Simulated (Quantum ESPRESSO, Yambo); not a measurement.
Two runs on GaAs (F-43m).

It takes space group F-43m (No. 216, cubic). Conventional cell: a = 5.654 Å, b = 5.654 Å, c = 5.654 Å, α = 90.00°, β = 90.00°, γ = 90.00°. Nearest to Ga lie 4 As at 2.45 Å. Nearest to As lie 4 Ga at 2.45 Å. Farther neighbours are not listed.

```
Ga As
1.0
     0.00000    2.82685    2.82685
     2.82685    0.00000    2.82685
     2.82685    2.82685    0.00000
Ga As
1 1
Direct
  0.00000 0.00000 0.00000
  0.25000 0.25000 0.25000
```

The cell and positions come from the Crystallography Open Database and are kept as given unless a step says otherwise.

The first (Yambo, G0W0 on PBE, norm-conserving files, 4×4×4 mesh, 239 bands, screening to 231.3 eV, Godby-Needs plasmon pole) moved the gap on the mesh from 0.52 eV to 1.13 eV.

What gap does the second give (Yambo, one-shot Hartree-Fock on PBE, norm-conserving files, 4×4×4 mesh, 239 bands, static)?

6.09 eV, that is +4.96 eV from the first. Without screening, exchange opens the gap far too much.

The 4×4×4 mesh is coarse for this cell, which bears on the long-range parts of exchange and screening.

The many-body steps are scalar-relativistic: spin-orbit coupling is not in them.

Wall times in the study that this comes from, which may hold more runs than are used here (GaAs, 2 atoms, cutoff 104 Ry), all on 8 MPI ranks of Arm Neoverse V2, shared host:

| program | run | level | k-mesh | bands | screening cutoff | frequencies | wall time |
| --- | --- | --- | --- | --- | --- | --- | --- |
| Quantum ESPRESSO's pw.x | SCF | PBE | 6×6×6 | – | – | – | 6.5 s |
| Quantum ESPRESSO's pw.x | states at fixed density | PBE | 4×4×4 | 555 | – | – | 69 s |

Each time is that of one step. Some steps read the files of earlier runs, which need not all be listed here.

[Paths, hosts, dates, memory and timing lines, banners, echoed tables and standing remarks are left out of the program output.]

[Logs are printed without paths, hosts, clocks, repeated set-up lines and the standing remarks that a program may print on its own settings, such as how far it seeks lower states.]

[Runs of the session that timed out or met a known fault of the program may be left out.]

[Hosts, paths, dates, database ids (printed as entryN), source tags and the programs' standing remarks are cut or masked in the printed files.]

[This study's Quantum ESPRESSO runs used version 7.5.]
